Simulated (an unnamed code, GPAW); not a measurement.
**Energy-loss spectra of CdCl2 (model structure) at finite momentum**

What would EELS show for CdCl2 (model structure) at finite q? The structure is a model built here, which may or may not match a known phase. The cell is first relaxed with the unnamed code.

Calculated with GPAW 26.7.0; DFT, PBE, plane-wave PAW (GPAW data sets), scalar-relativistic, RPA, finite momentum transfer.

This is a report of a sequence of runs, with most program output left out.

## Step 1: Set-up

The cell holds 3 atoms: 1 Cd and 2 Cl. Its edges and angles: a = 3.925 Å, b = 3.925 Å, c = 29.459 Å, α = 90.0°, β = 90.0°, γ = 90.0°. All Zn replaced by Cd in a single layer of ZnCl2. Vacuum lies along c. The height across the vacuum is the one that the program set for its solve, not the one typed.

## Step 2: Relaxation

The structure was built or cut out here, so it is relaxed before any spectrum is computed.

This step: DFT, PBE, plane-wave PAW, default files, scalar-relativistic, relaxation (unnamed code).

File input.yaml:

```yaml
crystal:
  lattice:
    - [3.92472393, 0.0, 0.0]
    - [0.0, 3.92472393, 0.0]
    - [0.0, 0.0, 18.6675]
  atoms:
    - { symbol: Cd, position: [0.0, 0.0, 0.5] }
    - { symbol: Cl, position: [0.5, 0.0, 0.57578716] }
    - { symbol: Cl, position: [0.0, 0.5, 0.42421284] }
  periodic: [true, true, false]
kpoints:
  mp_grid: { grid: [6, 6, 1] }
scf:
  occupations: { method: fermi_dirac, width: 0.05 }
hamiltonian:
  xc: pbe
output:
  forces: true
  stress: true
relax:
  f_tol: 0.02
  max_steps: 50
  cell: {}
```

On the command line:

```
dft run input.yaml --threads 1 --pin off --max-ram 4096MiB --backend cpu --events-out ev --progress --plain --runs-dir out
```

The job ended after 40 s (1 thread of Arm Neoverse V2, shared host; peak memory 0.51 GiB).

With the open boundary the program solves in a cell lengthened to 29.5 Å along the normal; volumes below are of that cell.

The steps of the relaxation:

```
step  energy less that of the first step (eV)  largest force component (eV/Å)  volume (Å³)
   1                                   0.0000                          0.8315       453.77
   2                                  -0.1132                          0.0461       462.77
   3                                  -0.1183                          0.0110       468.81
   4                                  -0.1241                          0.0499       483.61
   5                                  -0.1249                          0.0261       488.45
   6                                  -0.1250                          0.0009       489.14
  7*                                  -0.1258                          0.0009       489.14
```

Relaxation steps marked * repeat the geometry before them on a plane-wave basis chosen anew for their cell, so energy and pressure can jump there.

The run keeps the 8 symmetry operations that it works with, so distortions that break them were not tested.

```
cell as run  before  after  change
      a (Å)   3.925  4.075  +3.8 %
      b (Å)   3.925  4.075  +3.8 %
```

The atoms that moved most (Å, along periodic axes as changes of fractional coordinates times the final cell, across vacuum about the mean position):

```
atom     dx     dy      dz  length
 Cl3  0.000  0.000  -0.049   0.049
 Cl2  0.000  0.000   0.049   0.049
```

Final coordinates:

```
Cd Cl
1.0
     4.07481    0.00000    0.00000
     0.00000    4.07481    0.00000
     0.00000    0.00000   29.45903
Cd Cl
1 2
Direct
  0.00000 0.00000 0.31684
  0.50000 0.00000 0.36652
  0.00000 0.50000 0.26716
```

The relaxation ends with a largest force component of 8.6e-4 eV/Å.

## Step 3: Ground state

First the ground state: is it a metal or has it a gap?

This step: DFT, PBE, plane-wave PAW (GPAW data sets), scalar-relativistic, ground state (GPAW 26.7.0).

The cell differs from the one that the last finished run ended in (c 29.459 → 18.668 Å).

File gs.py:

```python
from ase import Atoms
from ase.dft.bandgap import bandgap
from gpaw import GPAW, PW, FermiDirac

atoms = Atoms(['Cd', 'Cl', 'Cl'],
              cell=[[4.074812176300, 0.000000000000, 0.000000000000],
                    [0.000000000000, 4.074812176300, 0.000000000000],
                    [0.000000000000, 0.000000000000, 18.667500000000]],
              scaled_positions=[[1.000000000000, 0.000000000000, 0.500000000000],
                                [0.500000000000, 0.000000000000, 0.578401347100],
                                [1.000000000000, 0.500000000000, 0.421598652900]],
              pbc=[True, True, False])
atoms.calc = GPAW(mode=PW(500), xc='PBE', kpts={'size': (6, 6, 1), 'gamma': True},
                  occupations=FermiDirac(0.05), maxiter=150, txt='gs.txt')
print('energy (eV)', atoms.get_potential_energy())
print('Fermi level (eV)', atoms.calc.get_fermi_level())
print('valence electrons', atoms.calc.get_number_of_electrons())
print('gap (eV)', bandgap(atoms.calc, output=None)[0])
print('direct gap (eV)', bandgap(atoms.calc, direct=True, output=None)[0])
atoms.calc.write('gs.gpw')
```

On the command line:

```
OMP_NUM_THREADS=1 python gs.py
```

Read-outs, printed or worked out from the files:

- energy: -7.694 eV
- Fermi energy: -3.690 eV
- gap on the k-mesh: 3.638 eV
- direct gap on the mesh: 3.638 eV
- electrons: 26

There is a gap, 3.64 eV on this mesh (points off the mesh can give less).

## Step 4: Bands for the response

At the fixed density, many empty bands are solved on the mesh of the response, since the spectrum sums over them.

This step: DFT, PBE, plane-wave PAW (GPAW data sets), scalar-relativistic, bands at fixed density (GPAW 26.7.0).

File nscf.py:

```python
from ase.dft.bandgap import bandgap
from gpaw import GPAW, FermiDirac

calc = GPAW('gs.gpw').fixed_density(kpts={'size': (14, 14, 1), 'gamma': True}, nbands=65, convergence={'bands': 59},
                                    occupations=FermiDirac(0.001), txt='nscf.txt')
print('gap (eV)', bandgap(calc, output=None)[0])
print('direct gap (eV)', bandgap(calc, direct=True, output=None)[0])
print('top band over the Fermi level (eV)', min(calc.get_eigenvalues(kpt=k)[58] for k in range(len(calc.get_ibz_k_points()))) - calc.get_fermi_level())
calc.write('full.gpw', mode='all')
```

On the command line:

```
OMP_NUM_THREADS=1 python nscf.py
```

## Step 5: Loss at finite momentum

The inverse dielectric function at finite momentum is what electrons and inelastic X-rays measure.

This step: DFT, PBE, plane-wave PAW (GPAW data sets), scalar-relativistic, RPA, finite momentum transfer (GPAW 26.7.0).

File eels.py:

```python
import numpy as np
from gpaw.response.df import DielectricFunction

df = DielectricFunction('full.gpw', frequencies={'type': 'nonlinear', 'domega0': 0.03, 'omega2': 8},
                        ecut=60,
                        eta=0.15,
                        nbands=59,
                        truncation='2D',
                        txt='df.txt')
for i, q_c in enumerate([[0.0714285714, 0.0000000000, 0.0000000000], [0.2857142857, 0.0000000000, 0.0000000000], [0.5000000000, 0.0000000000, 0.0000000000]]):
    df.get_eels_spectrum(xc='RPA', q_c=np.array(q_c), filename=f'eels_{i}.csv')
```

On the command line:

```
OMP_NUM_THREADS=1 python eels.py
```

Numbers from this step:

```
centre of weight of the strongest loss peak in the window : 11.08 eV
```

The loss function −Im 1/ε(q,E) has structure finer than the step of the table below, so its rows give means over 0.5 eV, whole bins alone (the curve runs from 0 to 18.2 eV). Peaks (eV: height): q = 0.11 Å⁻¹ 5.82: 0.346, 7.04: 0.290, 8.27: 0.482, 11.48: 0.553; q = 0.44 Å⁻¹ 6.82: 0.178, 8.45: 0.209, 14.04: 0.302; q = 0.77 Å⁻¹ 6.99: 0.0898, 8.33: 0.160, 13.08: 0.188.

The momentum lies along (1.00, 0.00, 0.00); shown as far as the bands summed reach, 18 eV; for a sheet the height is as the program scales it. The loss function −Im 1/ε(q,E) by energy loss; means over each step:

```
energy loss (eV)  q = 0.11 Å⁻¹  q = 0.44 Å⁻¹  q = 0.77 Å⁻¹
             0.5        8.0e-4        3.1e-4        1.9e-4
             1.0       0.00168        6.5e-4        4.0e-4
             1.5       0.00275       0.00103        6.3e-4
             2.0       0.00418       0.00150        9.1e-4
             2.5       0.00646       0.00215       0.00127
             3.0        0.0114       0.00321       0.00181
             3.5        0.0386       0.00578       0.00286
             4.0         0.112        0.0215       0.00760
             4.5         0.138        0.0485        0.0215
             5.0         0.177        0.0620        0.0382
             5.5         0.304        0.0653        0.0446
             6.0         0.286        0.0819        0.0434
             6.5         0.232         0.128        0.0579
             7.0         0.263         0.139        0.0813
             7.5         0.236        0.0838        0.0739
             8.0         0.359         0.164         0.125
             8.5         0.434         0.201         0.138
             9.0         0.420         0.166        0.0933
             9.5         0.372         0.166         0.102
            10.0         0.383         0.166         0.116
            10.5         0.439         0.213         0.134
            11.0         0.489         0.220         0.146
            11.5         0.533         0.239         0.152
            12.0         0.443         0.271         0.161
            12.5         0.410         0.272         0.176
            13.0         0.428         0.266         0.187
            13.5         0.400         0.283         0.170
            14.0         0.366         0.294         0.178
            14.5         0.282         0.249         0.170
            15.0         0.256         0.219         0.149
            15.5         0.288         0.234         0.155
            16.0         0.275         0.239         0.170
            16.5         0.244         0.233         0.173
            17.0         0.229         0.222         0.182
            17.5         0.221         0.225         0.187
```

## Step 6: Outcome

- centre of weight of the strongest loss peak in the window (loss at finite momentum, q = 0.11 per Å): 11.1 eV

In words: At q = 0.11 Å⁻¹ the loss function has distinct maxima near 5.8 eV, 8.3 eV, 9.0 eV and 11.5 eV. Heights and fine structure depend on the k-mesh and the broadening typed. The window ends at 18 eV, and stronger loss can lie above it. Excitons are missing, and the PBE gap sets the onset of loss too low as a rule. Besides steps told in other documents, this task had 1 run with a known fault of program or setting; those not told in a step above aren't shown.

[Machine, clock and banner lines and Python warnings are left out of the logs.]

[Logs are printed without paths, hosts, clocks, repeated set-up lines and the standing remarks that a program may print on its own settings, such as how far it seeks lower states.]

[Hosts, paths, dates, database ids (printed as entryN), source tags and the programs' standing remarks are cut or masked in the printed files.]
